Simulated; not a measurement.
# Charge state −1 of H_C in SiC (F-43m)

How does the lattice of SiC (F-43m) respond to H_C at charge −1, and which states lie at the filling edge? The model is a cell of 54 host atoms with 1 C taken out and 1 H put in.

Method: plane-wave PAW DFT, r2SCAN and PBEsol; relaxation and single points of a defect supercell at fixed charge in a uniform background.

### 1. Set-up

The cell holds 54 atoms: 27 Si, 26 C and 1 H. Its edges and angles: a = 9.242 Å, b = 9.242 Å, c = 9.242 Å, α = 60.0°, β = 60.0°, γ = 60.0°. It derives from SiC (space group F-43m). Nearest the centre at fractional (0.417, 0.417, 0.417): H28 at 0.00 Å, Si45 at 1.89 Å, Si33 at 1.89 Å, Si29 at 1.89 Å, Si27 at 1.89 Å, C34 at 3.08 Å, C30 at 3.08 Å, C46 at 3.08 Å. The cell carries charge −1.

Known beforehand: the electronic dielectric constant, 7.01, and the static one, 10.34, computed on the host (DFPT, PBEsol, on the LDA cell), and a cell off the functional's own equilibrium shifts the ionic part.

The cell's shortest repeat is 9.2 Å.

The total moment is held at 2 μB.

### 2. Relaxation, r2SCAN

Random displacements of about 0.05 Å break the site symmetry at the start, so that the relaxation can reach a distorted minimum if there is one. Forces are taken on a 2×2×2 shifted mesh. The cell holds 1 electron more than the neutral one, with a uniform background that keeps it neutral on the whole. The moment is locked at 2 μB to get this spin state; other moments, where tried, are runs of their own.

Input file qm1_M2.relax/input.yaml:

```yaml
crystal:
  lattice:
    - [0.0, 6.53484224, 6.53484224]
    - [6.53484224, 0.0, 6.53484224]
    - [6.53484224, 6.53484224, 0.0]
  atoms:
    - { symbol: Si, position: [0.0, 0.0, 0.0] }
    - { symbol: C, position: [0.08333333, 0.08333333, 0.08333333] }
    - { symbol: Si, position: [0.0, 0.0, 0.33333333] }
    - { symbol: C, position: [0.08333333, 0.08333333, 0.41666667] }
    - { symbol: Si, position: [0.0, 0.0, 0.66666667] }
    - { symbol: C, position: [0.08333333, 0.08333333, 0.75] }
    - { symbol: Si, position: [0.0, 0.33333333, 0.0] }
    - { symbol: C, position: [0.08333333, 0.41666667, 0.08333333] }
    - { symbol: Si, position: [0.0, 0.33333333, 0.33333333] }
    - { symbol: C, position: [0.08333333, 0.41666667, 0.41666667] }
    - { symbol: Si, position: [0.0, 0.33333333, 0.66666667] }
    - { symbol: C, position: [0.08333333, 0.41666667, 0.75] }
    - { symbol: Si, position: [0.0, 0.66666667, 0.0] }
    - { symbol: C, position: [0.08333333, 0.75, 0.08333333] }
    - { symbol: Si, position: [0.0, 0.66666667, 0.33333333] }
    - { symbol: C, position: [0.08333333, 0.75, 0.41666667] }
    - { symbol: Si, position: [0.0, 0.66666667, 0.66666667] }
    - { symbol: C, position: [0.08333333, 0.75, 0.75] }
    - { symbol: Si, position: [0.33333333, 0.0, 0.0] }
    - { symbol: C, position: [0.41666667, 0.08333333, 0.08333333] }
    - { symbol: Si, position: [0.33333333, 0.0, 0.33333333] }
    - { symbol: C, position: [0.41666667, 0.08333333, 0.41666667] }
    - { symbol: Si, position: [0.33333333, 0.0, 0.66666667] }
    - { symbol: C, position: [0.41666667, 0.08333333, 0.75] }
    - { symbol: Si, position: [0.33333333, 0.33333333, 0.0] }
    - { symbol: C, position: [0.41666667, 0.41666667, 0.08333333] }
    - { symbol: Si, position: [0.33333333, 0.33333333, 0.33333333] }
    - { symbol: H, position: [0.41666667, 0.41666667, 0.41666667] }
    - { symbol: Si, position: [0.33333333, 0.33333333, 0.66666667] }
    - { symbol: C, position: [0.41666667, 0.41666667, 0.75] }
    - { symbol: Si, position: [0.33333333, 0.66666667, 0.0] }
    - { symbol: C, position: [0.41666667, 0.75, 0.08333333] }
    - { symbol: Si, position: [0.33333333, 0.66666667, 0.33333333] }
    - { symbol: C, position: [0.41666667, 0.75, 0.41666667] }
    - { symbol: Si, position: [0.33333333, 0.66666667, 0.66666667] }
    - { symbol: C, position: [0.41666667, 0.75, 0.75] }
    - { symbol: Si, position: [0.66666667, 0.0, 0.0] }
    - { symbol: C, position: [0.75, 0.08333333, 0.08333333] }
    - { symbol: Si, position: [0.66666667, 0.0, 0.33333333] }
    - { symbol: C, position: [0.75, 0.08333333, 0.41666667] }
    - { symbol: Si, position: [0.66666667, 0.0, 0.66666667] }
    - { symbol: C, position: [0.75, 0.08333333, 0.75] }
    - { symbol: Si, position: [0.66666667, 0.33333333, 0.0] }
    - { symbol: C, position: [0.75, 0.41666667, 0.08333333] }
    - { symbol: Si, position: [0.66666667, 0.33333333, 0.33333333] }
    - { symbol: C, position: [0.75, 0.41666667, 0.41666667] }
    - { symbol: Si, position: [0.66666667, 0.33333333, 0.66666667] }
    - { symbol: C, position: [0.75, 0.41666667, 0.75] }
    - { symbol: Si, position: [0.66666667, 0.66666667, 0.0] }
    - { symbol: C, position: [0.75, 0.75, 0.08333333] }
    - { symbol: Si, position: [0.66666667, 0.66666667, 0.33333333] }
    - { symbol: C, position: [0.75, 0.75, 0.41666667] }
    - { symbol: Si, position: [0.66666667, 0.66666667, 0.66666667] }
    - { symbol: C, position: [0.75, 0.75, 0.75] }
  host:
    repeats: [3, 3, 3]
    atoms:
      - { symbol: Si, position: [0.0, 0.0, 0.0] }
      - { symbol: C, position: [0.25, 0.25, 0.25] }
total_charge: -1
basis:
  ecutwfc: 500
  xc_grid: 2
hamiltonian:
  xc: r2scan
kpoints:
  mp_grid: { grid: [2, 2, 2], shift: [0.5, 0.5, 0.5] }
magnetization:
  spin_polarized: true
  initial_magnetization: 2
  spin_locking: { lock_magnetization: hard }
scf:
  occupations: { method: fixed }
  max_iter: 80
output:
  forces: true
  charged_corrections:
    epsilon: 7.01
    static_epsilon: 10.34
    defect_position: [0.416667, 0.416667, 0.416667]
relax:
  f_tol: 0.02
  max_steps: 80
  random_displacement: { amplitude: 0.05, seed: 8315 }
checkpoint:
  write: "../qm1_M2.relax.run"
  compress: false
  write_wavefunctions: true
  write_every: 100000
```

Command:

```
$ dft run input.yaml --threads 4 --pin off --max-ram 7536MiB --backend cpu --events-out ev --progress --plain --runs-dir out
```

Numbers of over 12 decimals in the logs are rounded to 6 here.

Output:

```text
[... repeated set-up lines and file paths are left out, and long positions are rounded to six places ...]
Warning: This run holds its total moment fixed (magnetization.spin_locking.lock_magnetization: hard) and mixes its density by anderson or broyden (scf.mixing.algorithm, typed or taken by auto). [...]
Engine: dft, aarch64-unknown-linux-gnu
Pseudopotentials: kind: paw
Pseudopotential: Si, paw, valence charge 4, recommended cutoff 500 eV (meta_gga), Si.paw
Pseudopotential: C, paw, valence charge 4, recommended cutoff 500 eV (meta_gga), C.paw
Pseudopotential: H, paw, valence charge 1, recommended cutoff 500 eV (meta_gga), H.paw
Functional definition: r2SCAN
  parameter k0 = 0.174
  parameter k1 = 0.065
  parameter a1 = 4.9479
  exchange = r2scan_x(k0 = k0, k1 = k1, a1 = a1)
  correlation = r2scan_c
Crystal: 54 atoms, lattice volume = 558.130 Å³
Basis set: ecut = 500 eV, 14163 PW (Γ), exchange–correlation on 144×144×144 points (8 copies of the dense FFT grid, shifted against one another)
Bands: 162, of which v1, the nominal top of the filled ones, is band 107 counted from 1 (106 counted from 0)
Symmetry: 1 space group operations
k-points: 4 of 8 (time reversal used)
Non-local potential: Si, projectors of the file, l = 0: 2, l = 1: 2, l = 2: 2
Non-local potential: C, projectors of the file, l = 0: 2, l = 1: 2, l = 2: 1
Non-local potential: H, projectors of the file, l = 0: 2, l = 1: 1
PAW form: soft (Blöchl's): semilocal exchange-correlation on the pseudo side does not see the compensation charge
PAW frozen core: Si, regenerated for the run's functional (the file was generated under x = pbe(κ = 0.804, μ = 0.219515), c = pbe(β = 0.066725))
PAW frozen core: C, regenerated for the run's functional (the file was generated under x = pbe(κ = 0.804, μ = 0.219515), c = pbe(β = 0.066725))
PAW one-centre angular grid: Si, 302 points (default); XC on 160 Gauss nodes
PAW one-centre angular grid: C, 302 points (default); XC on 239 of its mesh's 2573 points in the sphere
PAW one-centre angular grid: H, 302 points (default); XC on 160 Gauss nodes
Initial density: superposition of atomic densities (chi_scale 0.1, normalization cell)
Starting moments: Σ|m| = 2 μB on 54 of 54 sites
Initial wavefunctions: pseudopotential atomic-orbital guess
Functional: x = r2scan, c = r2scan; τ floored in thin density (d = 2e-4 eV/Å³)
SCF iter   1: F=—  HF=-23844.052135 eV  |F-HF|=—  |Δ(HF+E_count)|=         —  Δρ=7.13e-2 (↑6.98e-2 ↓7.13e-2)  dr2=1.38e2  dr2_τ=3.83e0  dr2_m=7.92e-2  M=2.000 μB ∫|m|=2.000 μB  β_m=1.20  ethr=3.10e-3  ⟨swp⟩=5.0  Hψ=4527  notcnv=0  defer=408
preconditioner: auto → Resta (q_TF=auto, 2.325 Å⁻¹)  ε∞=3.9  [insulator: Δε(μ)=0.025 eV  Ē_g=13.566 eV  n_scr=112 (ndim 8)  ℏωp=23.0 eV  f_vac=0.000  ε∞_Penn≈3.9]
spin=Collinear: Resta preconditioning applied to the charge; magnetization (m = ρ↑ − ρ↓) channel mixes plain (no charge-response kernel on spin).
SCF iter   2: F=—  HF=-23819.260326 eV  |F-HF|=—  |Δ(HF+E_count)|=    2.48e1  Δρ=4.11e-2 (↑4.11e-2 ↓4.07e-2)  dr2=4.51e1  dr2_τ=3.08e-1  dr2_m=6.66e-3  M=2.000 μB ∫|m|=2.085 μB  β_m=1.20  ethr=3.10e-3  ⟨swp⟩=3.0  Hψ=2278  notcnv=0  defer=418  κ⁻¹=1.0e0(r=1)
SCF iter   3: F=—  HF=-23810.853833 eV  |F-HF|=—  |Δ(HF+E_count)|=    8.41e0  Δρ=1.56e-2 (↑1.55e-2 ↓1.56e-2)  dr2=3.97e0  dr2_τ=1.59e-2  dr2_m=4.88e-4  M=2.000 μB ∫|m|=2.356 μB  β_m=1.20  ethr=3.10e-3  ⟨swp⟩=3.0  Hψ=2051  notcnv=0  defer=418  κ⁻¹=7.6e-2(r=2)
SCF iter   4: F=—  HF=-23811.209047 eV  |F-HF|=—  |Δ(HF+E_count)|=   3.55e-1  Δρ=1.02e-2 (↑1.02e-2 ↓1.02e-2)  dr2=1.34e0  dr2_τ=7.36e-3  dr2_m=2.63e-4  M=2.000 μB ∫|m|=2.352 μB  β_m=1.20  ethr=1.86e-3  ⟨swp⟩=2.9  Hψ=2065  notcnv=0  defer=421  κ⁻¹=3.2e-3(r=3)
SCF iter   5: F=—  HF=-23811.451364 eV  |F-HF|=—  |Δ(HF+E_count)|=   2.42e-1  Δρ=1.15e-3 (↑1.15e-3 ↓1.10e-3)  dr2=2.49e-2  dr2_τ=3.84e-4  dr2_m=3.12e-4  M=2.000 μB ∫|m|=2.222 μB  β_m=1.20  ethr=6.27e-4  ⟨swp⟩=2.4  Hψ=1623  notcnv=0  defer=417  κ⁻¹=7.5e-5(r=4)
SCF iter   6: F=—  HF=-23811.449808 eV  |F-HF|=—  |Δ(HF+E_count)|=   1.56e-3  Δρ=7.32e-4 (↑7.26e-4 ↓7.32e-4)  dr2=9.09e-3  dr2_τ=6.02e-5  dr2_m=1.72e-5  M=2.000 μB ∫|m|=2.240 μB  β_m=1.20  ethr=1.16e-5  ⟨swp⟩=2.1  Hψ=1798  notcnv=0  defer=424  κ⁻¹=6.9e-5(r=5)
SCF iter   7: F=—  HF=-23811.450051 eV  |F-HF|=—  |Δ(HF+E_count)|=   2.43e-4  Δρ=3.60e-4 (↑3.22e-4 ↓3.60e-4)  dr2=2.27e-3  dr2_τ=1.64e-5  dr2_m=2.34e-5  M=2.000 μB ∫|m|=2.245 μB  β_m=1.20  ethr=4.25e-6  ⟨swp⟩=2.0  Hψ=1771  notcnv=0  defer=424  κ⁻¹=4.1e-6(r=6)
SCF iter   8: F=—  HF=-23811.450455 eV  |F-HF|=—  |Δ(HF+E_count)|=   4.04e-4  Δρ=1.95e-4 (↑1.74e-4 ↓1.95e-4)  dr2=6.93e-4  dr2_τ=3.40e-6  dr2_m=7.54e-6  M=2.000 μB ∫|m|=2.235 μB  β_m=1.20  ethr=1.06e-6  ⟨swp⟩=2.0  Hψ=1568  notcnv=0  defer=424  κ⁻¹=2.2e-6(r=7)
SCF iter   9: F=—  HF=-23811.450678 eV  |F-HF|=—  |Δ(HF+E_count)|=   2.23e-4  Δρ=4.10e-5 (↑4.10e-5 ↓3.95e-5)  dr2=3.46e-5  dr2_τ=2.40e-7  dr2_m=6.72e-7  M=2.000 μB ∫|m|=2.230 μB  β_m=1.20  ethr=3.24e-7  ⟨swp⟩=2.0  Hψ=1560  notcnv=0  defer=424  κ⁻¹=3.3e-7(r=8)
SCF iter  10: F=—  HF=-23811.450679 eV  |F-HF|=—  |Δ(HF+E_count)|=   5.29e-7  Δρ=2.12e-5 (↑2.09e-5 ↓2.12e-5)  dr2=8.33e-6  dr2_τ=5.85e-8  dr2_m=7.84e-8  M=2.000 μB ∫|m|=2.231 μB  β_m=1.20  ethr=4.67e-9  ⟨swp⟩=4.0  Hψ=3688  notcnv=0  κ⁻¹=1.9e-7(r=8)
SCF iter  11: F=-23811.450669 eV  HF=-23811.450670 eV  |F-HF|=1.42e-6  |Δ(HF+E_count)|=   8.36e-6  Δρ=1.08e-5 (↑9.41e-6 ↓1.08e-5)  dr2=1.99e-6  dr2_τ=1.13e-8  dr2_m=4.50e-8  M=2.000 μB ∫|m|=2.231 μB  ethr=3.89e-9  ⟨swp⟩=3.9  Hψ=3043  notcnv=0
SCF 1 converged in 11 iterations: F = -23811.450669 eV  dr2 = 1.99e-6
  greatest PAW one-centre occupation: 0.669 electrons in one spin orbital (limit 2), on the C atom at site 31 (counted from 0), in its partial waves of l = 0
relax step   1: F+E_penalty+E_count = -23811.45066890 eV  Δ(F+E_penalty+E_count) = +0.000e0 eV  max|allowed force component| = 1.880e0 eV/Å  Δτ_max = 0.0000 Å  (11 SCF iters, dr2 threshold 1.00e-5 eV, accepted)
[... the SCF cycles and remarks between the steps are left out from here to the last step ...]
relax step   2: F+E_penalty+E_count = -23812.64811479 eV  Δ(F+E_penalty+E_count) = -1.197e0 eV  max|allowed force component| = 1.037e0 eV/Å  Δτ_max = 0.0977 Å  (8 SCF iters, dr2 threshold 1.00e-4 eV, accepted)
relax step   3: F+E_penalty+E_count = -23813.13343402 eV  Δ(F+E_penalty+E_count) = -4.853e-1 eV  max|allowed force component| = 4.676e-1 eV/Å  Δτ_max = 0.1915 Å  (7 SCF iters, dr2 threshold 6.71e-5 eV, accepted)
[...]
relax step   9: F+E_penalty+E_count = -23813.78576610 eV  Δ(F+E_penalty+E_count) = -9.586e-2 eV  max|allowed force component| = 2.260e-1 eV/Å  Δτ_max = 0.2000 Å  (7 SCF iters, dr2 threshold 7.21e-5 eV, accepted)
relax step  10: F+E_penalty+E_count = -23813.82569131 eV  Δ(F+E_penalty+E_count) = -3.993e-2 eV  max|allowed force component| = 1.667e-1 eV/Å  Δτ_max = 0.2000 Å  (9 SCF iters, dr2 threshold 1.29e-5 eV, accepted)
relax step  11: F+E_penalty+E_count = -23813.83164899 eV  Δ(F+E_penalty+E_count) = -5.958e-3 eV  max|allowed force component| = 1.316e-1 eV/Å  Δτ_max = 0.0231 Å  (7 SCF iters, dr2 threshold 6.99e-6 eV, accepted)
relax step  12: F+E_penalty+E_count = -23813.83398973 eV  Δ(F+E_penalty+E_count) = -2.341e-3 eV  max|allowed force component| = 6.210e-2 eV/Å  Δτ_max = 0.0288 Å  (7 SCF iters, dr2 threshold 9.43e-6 eV, accepted)
relax step  13: F+E_penalty+E_count = -23813.83488624 eV  Δ(F+E_penalty+E_count) = -8.965e-4 eV  max|allowed force component| = 1.866e-2 eV/Å  Δτ_max = 0.0175 Å  (7 SCF iters, dr2 threshold 8.58e-7 eV, accepted)
iter 1 solved again at ethr=1.14e-10 eV; its pass at ethr=3.10e-3 eV (dr2=2.43e-7 eV) is discarded
SCF iter   1: F=—  HF=-23813.834886 eV  |F-HF|=—  |Δ(HF+E_count)|=         —  Δρ=4.09e-6 (↑4.09e-6 ↓3.94e-6)  dr2=2.43e-7  dr2_τ=1.45e-9  dr2_m=1.92e-9  M=2.000 μB ∫|m|=2.154 μB  β_m=1.20  ethr=1.14e-10  ⟨swp⟩=1.0  Hψ=3056  notcnv=0  defer=385
SCF iter   2: F=—  HF=-23813.834886 eV  |F-HF|=—  |Δ(HF+E_count)|=   5.43e-8  Δρ=2.97e-6 (↑2.97e-6 ↓2.95e-6)  dr2=1.31e-7  dr2_τ=7.65e-10  dr2_m=1.84e-10  M=2.000 μB ∫|m|=2.154 μB  β_m=1.20  ethr=1.14e-10  ⟨swp⟩=2.0  Hψ=1559  notcnv=0  defer=385  κ⁻¹=1.0e0(r=1)
SCF iter   3: F=-23813.834886 eV  HF=-23813.834886 eV  |F-HF|=7.41e-9  |Δ(HF+E_count)|=   7.40e-8  Δρ=8.35e-7 (↑8.23e-7 ↓8.35e-7)  dr2=1.31e-8  dr2_τ=1.00e-10  dr2_m=3.04e-10  M=2.000 μB ∫|m|=2.154 μB  ethr=4.67e-11  ⟨swp⟩=4.0  Hψ=3609  notcnv=0
SCF 14 converged in 3 iterations: F = -23813.834886 eV  dr2 = 1.31e-8
relax step  14: F+E_penalty+E_count = -23813.83488629 eV  Δ(F+E_penalty+E_count) = -5.692e-8 eV  max|allowed force component| = 1.869e-2 eV/Å  Δτ_max = 0.0000 Å  (3 SCF iters, accepted)
NSCF: frozen V_eff on 4 k-points
the band table was solved once a step of the walk had ended and its energy, with any forces and stress, was formed, with the checks that follow a solve (7210 applications of the Hamiltonian). They found nothing against the state; [...]
iter 1 solved again at ethr=6.12e-12 eV; its pass at ethr=3.10e-3 eV (dr2=1.31e-8 eV) is discarded
SCF iter   1: F=—  HF=-23813.834886 eV  |F-HF|=—  |Δ(HF+E_count)|=         —  Δρ=8.35e-7 (↑8.23e-7 ↓8.35e-7)  dr2=1.31e-8  dr2_τ=1.00e-10  dr2_m=3.03e-10  M=2.000 μB ∫|m|=2.154 μB  β_m=1.20  ethr=6.12e-12  ⟨swp⟩=1.0  Hψ=3624  notcnv=0
SCF iter   2: F=-23813.834886 eV  HF=-23813.834886 eV  |F-HF|=4.63e-9  |Δ(HF+E_count)|=   5.09e-9  Δρ=6.28e-7 (↑6.10e-7 ↓6.28e-7)  dr2=7.49e-9  dr2_τ=3.01e-11  dr2_m=2.82e-11  M=2.000 μB ∫|m|=2.154 μB  ethr=6.12e-12  ⟨swp⟩=3.0  Hψ=2832  notcnv=0
SCF 15 converged in 2 iterations: F = -23813.834886 eV  dr2 = 7.49e-9
NSCF: frozen V_eff on 4 k-points
the band table was solved once a step of the walk had ended and its energy, with any forces and stress, was formed, with the checks that follow a solve (4666 applications of the Hamiltonian). They found nothing against the state; [...]
SCF converged after 2 iterations
Stability not checked: this state was not tested for a lower state beside it, because the mixer in use, unlike msr1, does not test its closes by its own steps (another_mixer; see scf.mixing.algorithm and scf.lower_state_search)
Magnetization: 2.0000 μB (108.0000 up, 106.0000 down)
Absolute magnetization: 2.1574 μB (∫|ρ↑−ρ↓|, with the PAW one-centre terms)
Spin contamination: 0.0249 ħ² per cell (⟨S²⟩ above its minimum at these occupations)
Per-site moments (μB) at R_I (Å): [(0.00034308, 0.777647), (-0.000805988, 0.777647), (0.011859, 0.777786), [... 51 left out ...]
Free energy (F): -23813.834886 eV
Harris-Foulkes:  -23813.834886 eV  (|F-HF|=4.63e-9)
Internal energy: -23813.834886 eV  (E = F + TS)
E sigma→0 (E₀):  -23813.834886 eV
Fermi energy:    11.467617 (↑ 11.601136, ↓ 10.018736) eV
--- Per-component energies (eV) ---
  E_band       = 669.266328
  E_kinetic    = 3610.190378
  E_local      = -2790.177196  (includes V_loc(G=0)·N_el)
  E_nonlocal   = 1340.151233
  E_hartree    = 882.292441
  E_xc         = -2706.656425
  E_vxc        = -3163.069747  (∫ρ·V_xc dr)
  E_paw        = -16647.833467  (= ΣΔE_a)
  E_vpaw       = -241.008400  (= ΣTr[D̂ρ^β])
  E_aug_tail   = -0.000287  (compensation charges beyond the density's cutoff)
  E_vtau       = 148.595412  (kinetic-family band-sum trace: ∫τ·v_τ [+ j·A + Jᵃ·Aᵃ] dr)
  E_ewald      = -7499.093755
  E_core_change = -2.707808  (= ΣΔE_core)
  E_smearing   = -0.000000  (= −TS)
  E_closure    = -0.000000  (closes the sum)
  E_deformation_potential = -17.926872  (in the stress; not in F)
  Σ components = -23813.834886   (vs F -23813.834886, Δ=0.00e0)
--- Forces (eV/Å), atoms counted from 1 ---
  atom   1  Si    -0.00230845    -0.00288713     0.00244277
  atom   2  C     -0.00304873    -0.00286726     0.00590984
  [... 24 atoms left out ...]
  atom  27  Si    -0.00383823    -0.00299070    -0.00682304
  atom  28  H     -0.01563768    -0.01085667     0.00004014
  atom  29  Si     0.00247921    -0.00843831     0.01299335
  atom  30  C      0.00165438     0.00026733     0.00258489
  [... 2 atoms left out ...]
  atom  33  Si     0.01880894    -0.00267228    -0.00622939
  atom  34  C     -0.01063482     0.00395521    -0.00830354
  [... 5 atoms left out ...]
  atom  40  C      0.00674436    -0.00398038    -0.00323647
  [... 3 atoms left out ...]
  atom  44  C     -0.00014561    -0.00261079     0.00052736
  atom  45  Si     0.00662581     0.00325583    -0.00303485
  atom  46  C      0.00587515    -0.00507995    -0.00771318
  [... 8 atoms left out ...]
  max |Σ_I F_I| component: 6.40e-3 eV/Å
--- Charged-cell corrections in eV (Makov–Payne, q = -1.000 e, ε = 10.340) ---
  F (periodic)     = -23813.834886  (uncorrected; the corrections below are reported, never added to it)
  E_corr1          = +0.244266  (monopole, q²α_M/2εL)
  F Makov-Payne    = -23813.590621  (F + E_corr1; no measured alignment; for a localised charge, not one spread in a band: unchecked)
  no potential alignment in this run, which stands beside a crystal: run the host's input off dft write-host-input, and read the two finished runs by dft place-levels (neither reads a slab, a wire or a sheet, whose cell leaves a vacuum)
--- Band table (eV; the first three rows and the last of 8) ---
  k-point 0 ↑: bands = ["-6.8082", "-5.7173", "-5.0698", "-5.0403", [... 154 left out ...] "17.8136", "18.0519", "18.2039", "18.2198"]
  k-point 1 ↑: bands = ["-6.4518", "-6.0645", "-5.6973", "-5.3677", [... 154 left out ...] "17.8396", "17.9084", "18.0001", "18.0856"]
  [... further k-points left out ...]
--- Relaxed structure (14 steps of the walk, 14 accepted, 0 SCFs on fresh bases) ---
  F+E_penalty+E_count = -23813.83488629 eV   max|allowed force component| = 1.869e-2 eV/Å
  atoms:
    - { symbol: Si, position: [0.001623, 0.002004, -0.001456] }
    - { symbol: C, position: [0.084370, 0.084722, 0.082912] }
    [... 24 atoms left out ...]
    - { symbol: Si, position: [0.334608, 0.334886, 0.330965] }
    - { symbol: H, position: [0.335809, 0.337251, 0.499929] }
    - { symbol: Si, position: [0.330722, 0.331002, 0.673213] }
    - { symbol: C, position: [0.417897, 0.418332, 0.749039] }
    [... 2 atoms left out ...]
    - { symbol: Si, position: [0.343106, 0.654422, 0.332905] }
    - { symbol: C, position: [0.419137, 0.751756, 0.414184] }
    [... 5 atoms left out ...]
    - { symbol: C, position: [0.750646, 0.085530, 0.415341] }
    [... 3 atoms left out ...]
    - { symbol: C, position: [0.751474, 0.419991, 0.080161] }
    - { symbol: Si, position: [0.654105, 0.342983, 0.333160] }
    - { symbol: C, position: [0.751244, 0.419479, 0.414192] }
    [... 8 atoms left out ...]
```

Run time: 12 min. Hardware: 4 threads of Arm Neoverse V1, shared host; peak memory 3.3 GiB; 46 min of CPU time.

Step by step:

```csv
step,energy less that of the first step (eV),largest force component (eV/Å)
1,0.0000,1.8798
2,-1.1974,1.0365
3,-1.6828,0.4676
4,-1.8187,0.4974
5,-1.9600,0.3938
6,-2.0511,0.3984
7,-2.1325,0.7561
8,-2.2392,0.4506
9,-2.3351,0.2260
10,-2.3750,0.1667
11,-2.3810,0.1316
12,-2.3833,0.0621
13,-2.3842,0.0187
14,-2.3842,0.0187
```

The atoms that moved most (Å, from the sites as typed, ahead of the random displacement, the mean shift of all atoms taken out):

```csv
atom,dx,dy,dz,length
H28,0.024,0.017,-1.046,1.046
Si33,-0.084,0.063,-0.015,0.105
Si45,0.061,-0.082,-0.017,0.103
Si29,0.027,0.027,-0.031,0.049
C32,-0.010,-0.001,0.034,0.036
C44,0.000,-0.010,0.033,0.034
C12,0.033,0.004,-0.002,0.033
C54,-0.003,-0.003,0.032,0.033
```

The largest force component ends at 0.0187 eV/Å, within the tolerance of 0.02 eV/Å. The energy fell by 2.38 eV, counted from the randomly displaced start.

Neighbours of H28 at the end:

```csv
atom,distance (Å)
Si29,1.551
Si27,1.578
C12,2.464
C24,2.469
C10,2.485
C22,2.491
Si33,2.559
Si45,2.564
```

(Part 1 of 2 ends here.)

[Logs are printed without paths, hosts, clocks, repeated set-up lines and the standing remarks that a program may print on its own settings, such as how far it seeks lower states.]

[Hosts, paths, dates, database ids (printed as entryN), source tags and the programs' standing remarks are cut or masked in the printed files.]

[A defect's name tells the site on which it was built; relaxed atoms can leave that site.]

[For some hosts the program warned that the k-mesh of the response run may be too coarse for force constants and the static dielectric constant; such warnings are not shown here.]
